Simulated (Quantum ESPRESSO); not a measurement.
## Si: heat capacity C_V against temperature, fitted and tested on a withheld row

The database entry behind the starting cell differs from later determinations by our own check (about 0.1 % short), so it need not match the best structure at ambient conditions.

System: Si, 2 Si in the cell, space group Fd-3m. Cell as run: a = 3.814, b = 3.814, c = 3.814 Å, angles 60.0, 60.0, 60.0°, 2 atoms. From the study “Si (Fd-3m): phonons by linear response”.

Method: DFT LDA, scalar-relativistic, plane waves, PseudoDojo norm-conserving pseudopotentials (Quantum ESPRESSO 7.5). Settings shared by all rows: cutoff 32 Ry, 8×8×8 k-mesh, fixed occupations, 4×4×4 q-mesh, acoustic sum rule “simple”, DOS mesh 14×14×14. These are harmonic frequencies at zero temperature: anharmonic shifts and linewidths and thermal expansion are left out.

Harmonic thermodynamic functions per atom, summed over the density of states scaled to three modes an atom; melting is ignored.

Results; the value marked ? is withheld:

```tsv
temperature (K)	heat capacity C_V (J/mol-atom/K)
0	0.00
50	2.55
100	7.68
200	15.79
300	19.89
400	21.84
500	?
600	23.47
700	23.85
800	24.10
900	24.27
1000	24.40
```

Q: What heat capacity C_V should the row at temperature = 500 K hold? Fit a suitable law to the other rows.

**Law.** At high temperature the harmonic heat capacity approaches 3R as C_V = 3R (1 − Θ²/20T² + b/T⁴), a parabola in 1/T², with Θ the second-moment Debye temperature. Only rows above 0.85 × 3R are used. In symbols, C_V = c0 + c1 w + c2 w², w = 10⁴/T², with heat capacity C_V in J/mol-atom/K.

**Fit.** Least squares on 6 rows gives c0 = 24.9483, c1 = -55.9242 and c2 = 99.0484.

```tsv
temperature (K)	w	computed	fit	computed − fit
400	0.0625	21.84	21.840	0.000
600	0.027778	23.47	23.471	-0.001
700	0.020408	23.85	23.848	0.002
800	0.015625	24.10	24.099	0.001
900	0.012346	24.27	24.273	-0.003
1000	0.01	24.40	24.399	0.001
```

The intercept, 24.95, stands against 3R = 24.94 J/(mol K). From the linear term, Θ = √(−20 × 10⁴ c1 / c0) = 670 K.

**Prediction.** At temperature = 500 K, w = 0.04, so the law predicts 22.870 J/mol-atom/K. The computed value is 22.88 J/mol-atom/K, 0.010 above the prediction (under 0.1 % of it). The row lies between fitted rows, so this is an interpolation. The miss is 6.2 times the rms residual of the fit, 0.002.

Measured cost of this study's runs, whether or not they are used above (LDA, Si, 2 atoms, k-mesh 8×8×8, cutoff 32 Ry), on shared hosts:

| program | run | q-mesh | hardware | wall time |
| --- | --- | --- | --- | --- |
| Quantum ESPRESSO's pw.x | SCF | – | 4 MPI ranks of Intel Xeon Platinum 8581C at 2.30GHz (Emerald Rapids) | 1.6 s |
| Quantum ESPRESSO's ph.x | phonons by linear response | 4×4×4 | 4 MPI ranks of Intel Xeon Platinum 8581C at 2.30GHz (Emerald Rapids) | 2.9 min |
| Quantum ESPRESSO's matdyn.x | phonon density of states | 4×4×4 | 1 thread of Intel Xeon Platinum 8581C at 2.30GHz (Emerald Rapids) | 3.2 s |

Each time is that of one step. Some steps read the files of earlier runs, which need not all be listed here.

[Host names and launcher messages were left out of these logs when they were recorded.]

[Logs are printed without paths, hosts, clocks, repeated set-up lines and the standing remarks that a program may print on its own settings, such as how far it seeks lower states.]

[Hosts, paths, dates, database ids (printed as entryN), source tags and the programs' standing remarks are cut or masked in the printed files.]
